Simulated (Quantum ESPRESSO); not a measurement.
# Li2O (Fm-3m): from the cell to the phonon bands, part 5 of 6

How does Li2O (Fm-3m) vibrate, and is this structure a minimum?

Quantum ESPRESSO 7.5; DFT PBE, scalar-relativistic, plane waves, PseudoDojo norm-conserving pseudopotentials.

So far, lowest frequency on the path (cm⁻¹): step 15 (the dispersion under another sum rule (asr no)) 3.48.

## 17. Linear response at Γ, volume × 0.97

Contents of ph.in:

```
phonons
 &inputph
    prefix='x',
    outdir='./tmp',
    fildyn='s.dyn',
    tr2_ph=1.0d-18,
    epsil=.true.,
 /
0.000000000000 0.000000000000 0.000000000000
```

Launch:

```
OMP_NUM_THREADS=1 mpirun -n 4 ph.x -nk 4 -in ph.in > ph.out
```

Log:

```text
[banners, grids, parts of the stress and lines that vanish by symmetry left out]
[banner, memory and clock lines left out]
Program PHONON v.7.5

     ./tmp/x.save/

     IMPORTANT: XC functional enforced from input :
     Exchange-correlation= PBE
                           (   1   4   3   4   0   0   0)
     Any further DFT definition will be discarded
     Please, verify this is what you really want

     G-vector sticks info

     Reading collected, re-writing distributed wavefunctions in ./tmp/

     Number and degeneracy of irreps per q-point
       N         xq(1)         xq(2)         xq(3)   N irreps
       1   0.000000000   0.000000000   0.000000000       3
        3   3   3

     Calculation of q =    0.0000000   0.0000000   0.0000000

     phonons

     bravais-lattice index     =            0
     lattice parameter (alat)  =       6.1143  a.u.
     unit-cell volume          =     161.6328 (a.u.)^3
     number of atoms/cell      =            3
     number of atomic types    =            2
     kinetic-energy cut-off    =      92.0000  Ry
     charge density cut-off    =     368.0000  Ry
     convergence threshold     =      1.0E-18
     beta                      =       0.7000
     number of iterations used =            4
     Exchange-correlation= PBE
                           (   1   4   3   4   0   0   0)

     celldm(1)=    6.11432  celldm(2)=    0.00000  celldm(3)=    0.00000
     celldm(4)=    0.00000  celldm(5)=    0.00000  celldm(6)=    0.00000

     crystal axes: (cart. coord. in units of alat)
               a(1) = ( -0.7071  0.0000  0.7071 )
               a(2) = (  0.0000  0.7071  0.7071 )
               a(3) = ( -0.7071  0.7071  0.0000 )

     reciprocal axes: (cart. coord. in units 2 pi/alat)
               b(1) = ( -0.7071 -0.7071  0.7071 )
               b(2) = (  0.7071  0.7071  0.7071 )
               b(3) = ( -0.7071  0.7071 -0.7071 )

     Atoms inside the unit cell:

     Cartesian axes

     site n.  atom      mass           positions (alat units)
        1  Li      6.9400   tau(    1) = (   -1.06066    1.06066    1.06066  )
        2  Li      6.9400   tau(    2) = (   -0.35355    0.35355    0.35355  )
        3  O      15.9990   tau(    3) = (    0.00000    0.00000    0.00000  )

     Computing dynamical matrix for
                    q = (   0.0000000   0.0000000   0.0000000 )

     49 Sym.Ops. (with q -> -q+G )

     G cutoff =  348.4852  (  19339 G-vectors)     FFT grid: ( 40, 40, 40)
     number of k points=    29
                       cart. coord. in units 2pi/alat
        k(    1) = (   0.0000000   0.0000000   0.0000000), wk =   0.0039062
        k(    2) = (  -0.0883883   0.0883883  -0.0883883), wk =   0.0312500
        k(    3) = (  -0.1767767   0.1767767  -0.1767767), wk =   0.0312500
        [... further k-points left out ...]

     PseudoPot. # 1 for Li read from file:
     ./pseudo/Li.upf
     Pseudo is Norm-conserving, Zval =  3.0
     Using radial grid of 1944 points,  4 beta functions with:
                l(1) =   0
                l(2) =   0
                l(3) =   1
                l(4) =   1

     PseudoPot. # 2 for O  read from file:
     ./pseudo/O.upf
     Pseudo is Norm-conserving + core correction, Zval =  6.0
     Using radial grid of  936 points,  5 beta functions with:
                l(1) =   0
                l(2) =   0
                l(3) =   1
                l(4) =   1
                l(5) =   2

     Mode symmetry, O_h (m-3m)  point group:

     Electric field:
     Dielectric constant
     Born effective charges as d Force / d E

     Atomic displacements:
     There are    3 irreducible representations

     Representation     1      3 modes -  To be done

     Representation     2      3 modes -  To be done

     Representation     3      3 modes -  To be done

     Alpha used in Ewald sum =   2.8000

     Electric Fields Calculation

      iter #   1   av.it.:   6.1
      thresh= 1.000E-02 alpha_mix =  0.700 |ddv_scf|^2 =  3.014E-08

      iter #   2   av.it.:  10.3
      thresh= 1.736E-05 alpha_mix =  0.700 |ddv_scf|^2 =  1.990E-09

      iter #   3   av.it.:  10.1
      thresh= 4.461E-06 alpha_mix =  0.700 |ddv_scf|^2 =  1.174E-10

      iter #   4   av.it.:   9.7
      thresh= 1.084E-06 alpha_mix =  0.700 |ddv_scf|^2 =  9.634E-13

      iter #   5   av.it.:  10.9
      thresh= 9.815E-08 alpha_mix =  0.700 |ddv_scf|^2 =  2.925E-15

      iter #   6   av.it.:  10.3
      thresh= 5.408E-09 alpha_mix =  0.700 |ddv_scf|^2 =  2.471E-17

      iter #   7   av.it.:  10.4
      thresh= 4.971E-10 alpha_mix =  0.700 |ddv_scf|^2 =  9.434E-19

     End of electric fields calculation

          Dielectric constant in cartesian axis

          (       2.893893159      -0.000000000       0.000000000 )
          (       0.000000000       2.893893159      -0.000000000 )
          (       0.000000000      -0.000000000       2.893893159 )

          Effective charges (d Force / dE) in cartesian axis without acoustic sum rule applied (asr)

           atom    1  Li    Mean Z*:        0.90124
      Ex  (        0.90124       -0.00000        0.00000 )
      Ey  (       -0.00000        0.90124        0.00000 )
      Ez  (       -0.00000        0.00000        0.90124 )
           atom    2  Li    Mean Z*:        0.90124
      Ex  (        0.90124       -0.00000       -0.00000 )
      Ey  (       -0.00000        0.90124       -0.00000 )
      Ez  (       -0.00000       -0.00000        0.90124 )
           atom    3  O     Mean Z*:       -1.80223
      Ex  (       -1.80223        0.00000        0.00000 )
      Ey  (        0.00000       -1.80223       -0.00000 )
      Ez  (        0.00000       -0.00000       -1.80223 )

          Effective charges Sum: Mean:        0.00025
              0.00025        0.00000        0.00000
              0.00000        0.00025       -0.00000
              0.00000       -0.00000        0.00025

          Effective charges (d Force / dE) in cartesian axis with asr applied:
           atom    1  Li    Mean Z*:        0.90116
      E*x (        0.90116       -0.00000       -0.00000 )
      E*y (       -0.00000        0.90116        0.00000 )
      E*z (       -0.00000        0.00000        0.90116 )
           atom    2  Li    Mean Z*:        0.90116
      E*x (        0.90116       -0.00000       -0.00000 )
      E*y (       -0.00000        0.90116       -0.00000 )
      E*z (       -0.00000        0.00000        0.90116 )
           atom    3  O     Mean Z*:       -1.80232
      E*x (       -1.80232        0.00000        0.00000 )
      E*y (        0.00000       -1.80232       -0.00000 )
      E*z (        0.00000       -0.00000       -1.80232 )

     Representation #   1 modes #   1   2   3

     Self-consistent Calculation

      iter #   1   av.it.:   5.3
      thresh= 1.000E-02 alpha_mix =  0.700 |ddv_scf|^2 =  1.371E-07

      iter #   2   av.it.:  10.6
      thresh= 3.703E-05 alpha_mix =  0.700 |ddv_scf|^2 =  4.603E-09

      iter #   3   av.it.:  10.7
      thresh= 6.785E-06 alpha_mix =  0.700 |ddv_scf|^2 =  5.422E-11

      iter #   4   av.it.:  10.1
      thresh= 7.364E-07 alpha_mix =  0.700 |ddv_scf|^2 =  2.624E-13

      iter #   5   av.it.:  10.9
      thresh= 5.122E-08 alpha_mix =  0.700 |ddv_scf|^2 =  1.675E-15

      iter #   6   av.it.:   9.6
      thresh= 4.093E-09 alpha_mix =  0.700 |ddv_scf|^2 =  7.697E-17

      iter #   7   av.it.:  10.5
      thresh= 8.773E-10 alpha_mix =  0.700 |ddv_scf|^2 =  3.383E-19

     End of self-consistent calculation

     Convergence has been achieved

     Representation #   2 modes #   4   5   6

     Self-consistent Calculation

[...]
End of self-consistent calculation

     Convergence has been achieved

     Representation #   3 modes #   7   8   9

     Self-consistent Calculation

[...]
iter #   2   av.it.:  11.0
      thresh= 2.873E-05 alpha_mix =  0.700 |ddv_scf|^2 =  3.601E-09

      iter #   3   av.it.:  11.2
      thresh= 6.001E-06 alpha_mix =  0.700 |ddv_scf|^2 =  4.273E-11

      iter #   4   av.it.:  10.8
      thresh= 6.537E-07 alpha_mix =  0.700 |ddv_scf|^2 =  2.994E-12

      iter #   5   av.it.:  10.6
      thresh= 1.730E-07 alpha_mix =  0.700 |ddv_scf|^2 =  1.082E-14

      iter #   6   av.it.:  11.3
      thresh= 1.040E-08 alpha_mix =  0.700 |ddv_scf|^2 =  9.513E-17

      iter #   7   av.it.:  10.6
      thresh= 9.753E-10 alpha_mix =  0.700 |ddv_scf|^2 =  6.141E-18

      iter #   8   av.it.:  11.4
      thresh= 2.478E-10 alpha_mix =  0.700 |ddv_scf|^2 =  6.612E-20

     End of self-consistent calculation

     Convergence has been achieved

     Number of q in the star =    1
     List of q in the star:
          1   0.000000000   0.000000000   0.000000000

          Dielectric constant in cartesian axis

          (       2.893893159      -0.000000000       0.000000000 )
          (       0.000000000       2.893893159      -0.000000000 )
          (       0.000000000      -0.000000000       2.893893159 )

          Effective charges (d Force / dE) in cartesian axis without acoustic sum rule applied (asr)

           atom    1  Li    Mean Z*:        0.90124
      Ex  (        0.90124       -0.00000        0.00000 )
      Ey  (       -0.00000        0.90124        0.00000 )
      Ez  (       -0.00000        0.00000        0.90124 )
           atom    2  Li    Mean Z*:        0.90124
      Ex  (        0.90124       -0.00000       -0.00000 )
      Ey  (       -0.00000        0.90124       -0.00000 )
      Ez  (       -0.00000       -0.00000        0.90124 )
           atom    3  O     Mean Z*:       -1.80223
      Ex  (       -1.80223        0.00000        0.00000 )
      Ey  (        0.00000       -1.80223       -0.00000 )
      Ez  (        0.00000       -0.00000       -1.80223 )

          Effective charges Sum: Mean:        0.00025
              0.00025        0.00000        0.00000
              0.00000        0.00025       -0.00000
              0.00000       -0.00000        0.00025

          Effective charges (d Force / dE) in cartesian axis with asr applied:
           atom    1  Li    Mean Z*:        0.90116
      E*x (        0.90116       -0.00000       -0.00000 )
      E*y (       -0.00000        0.90116        0.00000 )
      E*z (       -0.00000        0.00000        0.90116 )
           atom    2  Li    Mean Z*:        0.90116
      E*x (        0.90116       -0.00000       -0.00000 )
      E*y (       -0.00000        0.90116       -0.00000 )
      E*z (       -0.00000        0.00000        0.90116 )
           atom    3  O     Mean Z*:       -1.80232
      E*x (       -1.80232        0.00000        0.00000 )
      E*y (        0.00000       -1.80232       -0.00000 )
      E*z (        0.00000       -0.00000       -1.80232 )

     Diagonalizing the dynamical matrix

     q = (    0.000000000   0.000000000   0.000000000 )

 **************************************************************************
     freq (    1) =       0.092753 [THz] =       3.093906 [cm-1]
     freq (    2) =       0.092753 [THz] =       3.093906 [cm-1]
     freq (    3) =       0.092753 [THz] =       3.093906 [cm-1]
     freq (    4) =      13.527113 [THz] =     451.215928 [cm-1]
     freq (    5) =      13.527113 [THz] =     451.215928 [cm-1]
     freq (    6) =      13.527113 [THz] =     451.215928 [cm-1]
     freq (    7) =      16.176303 [THz] =     539.583390 [cm-1]
     freq (    8) =      16.176303 [THz] =     539.583390 [cm-1]
     freq (    9) =      16.176303 [THz] =     539.583390 [cm-1]
 **************************************************************************

     Mode symmetry, O_h (m-3m)  point group:

     freq (   1-   3) =          3.1  [cm-1]   --> T_1u G_15  G_4- I
     freq (   4-   6) =        451.2  [cm-1]   --> T_1u G_15  G_4- I
     freq (   7-   9) =        539.6  [cm-1]   --> T_2g G_25' G_5+ R
```

Wall time 73 s (4 MPI ranks of Arm Neoverse V1, shared host); 4.9 min of CPU time.

Numbers from this step:

```
miss of the charge sum rule                                       : 2.50e-4 e
largest acoustic frequency at the zone centre before the sum rule : 3.09 cm⁻¹
highest optical zone-centre mode (no LO-TO term)                  : 539.6 cm⁻¹
lowest optical zone-centre mode                                   : 451.2 cm⁻¹
mean high-frequency dielectric constant                           : 2.894
largest Born charge in size (third of the trace)                  : 1.802 e
```

Born charge (rows field, columns displacement), before the sum rule (e), principal values of the symmetric part by kind of site:

```tsv
atom	atoms with these values	low	middle	high	mean
Li1	2	0.90	0.90	0.90	0.90
O3	1	-1.80	-1.80	-1.80	-1.80
```

In full for Li1:

```
0.90 0.00 0.00
0.00 0.90 0.00
0.00 0.00 0.90
```

High-frequency dielectric tensor:

```
2.89 0.00 0.00
0.00 2.89 0.00
0.00 0.00 2.89
```

The highest optical mode without the LO-TO term lies at 539.6 cm⁻¹, and the lowest at 451.2 cm⁻¹.

## 18. Ground state, volume × 1.03

Contents of scf.in:

```
 &control
    calculation='scf',
    prefix='x',
    outdir='./tmp',
    pseudo_dir='./pseudo',
    tprnfor=.true.,
    tstress=.true.,
 /
 &system
    ibrav=0,
    nat=3,
    ntyp=2,
    ecutwfc=92.0,
    occupations='fixed',
    nbnd=8,
 /
 &electrons
    conv_thr=1.0d-12,
    mixing_beta=0.7,
    electron_maxstep=100,
 /
ATOMIC_SPECIES
 Li      6.9400  Li.upf
 O      15.9990  O.upf
CELL_PARAMETERS angstrom
    -2.334117834    0.000000000    2.334117834
     0.000000000    2.334117834    2.334117834
    -2.334117834    2.334117834    0.000000000
ATOMIC_POSITIONS crystal
 Li     0.750000000   0.750000000   0.750000000
 Li     0.250000000   0.250000000   0.250000000
 O      0.000000000   0.000000000   0.000000000
K_POINTS automatic
 8 8 8 0 0 0
```

Launch:

```
OMP_NUM_THREADS=1 mpirun -n 4 pw.x -nk 4 -in scf.in > scf.out
```

Log:

```text
[banners, grids, parts of the stress and lines that vanish by symmetry left out]
[banner, memory and clock lines left out]
Program PWSCF v.7.5

[...]
kinetic-energy cutoff     =      92.0000  Ry
     charge density cutoff     =     368.0000  Ry
     scf convergence threshold =      1.0E-12
[...]
Exchange-correlation= PBE
                           (   1   4   3   4   0   0   0)
[...]
48 Sym. Ops., with inversion, found
[...]
number of k points=    29
[...]
End of self-consistent calculation
[...]
highest occupied, lowest unoccupied level (ev):     2.5931    7.5355
!    total energy              =     -62.13869257 Ry
[...]
convergence has been achieved in  12 iterations
[...]
atom    1 type  1   force =     0.00000000    0.00000000   -0.00000000
     atom    2 type  1   force =     0.00000000    0.00000000    0.00000000
     atom    3 type  2   force =    -0.00000000   -0.00000000   -0.00000000
     Total force =     0.000000     Total SCF correction =     0.000000
[...]
total   stress  (Ry/bohr**3)                   (kbar)     P=      -22.30
[...]
XML data file, charge density, pseudopotentials, collected wavefunctions
```

Run time: 4.5 s. Hardware: 4 MPI ranks.

This step gave:

| Item | Value |
| --- | --- |
| volume per atom | 8.478 Å³ |
| pressure | -2.23 GPa |
| gap on the k-mesh | 4.942 eV |

(Part 5 of 6 ends here.)

[Host names and launcher messages were left out of these logs when they were recorded.]

[Logs are printed without paths, hosts, clocks, repeated set-up lines and the standing remarks that a program may print on its own settings, such as how far it seeks lower states.]

[Hosts, paths, dates, database ids (printed as entryN), source tags and the programs' standing remarks are cut or masked in the printed files.]
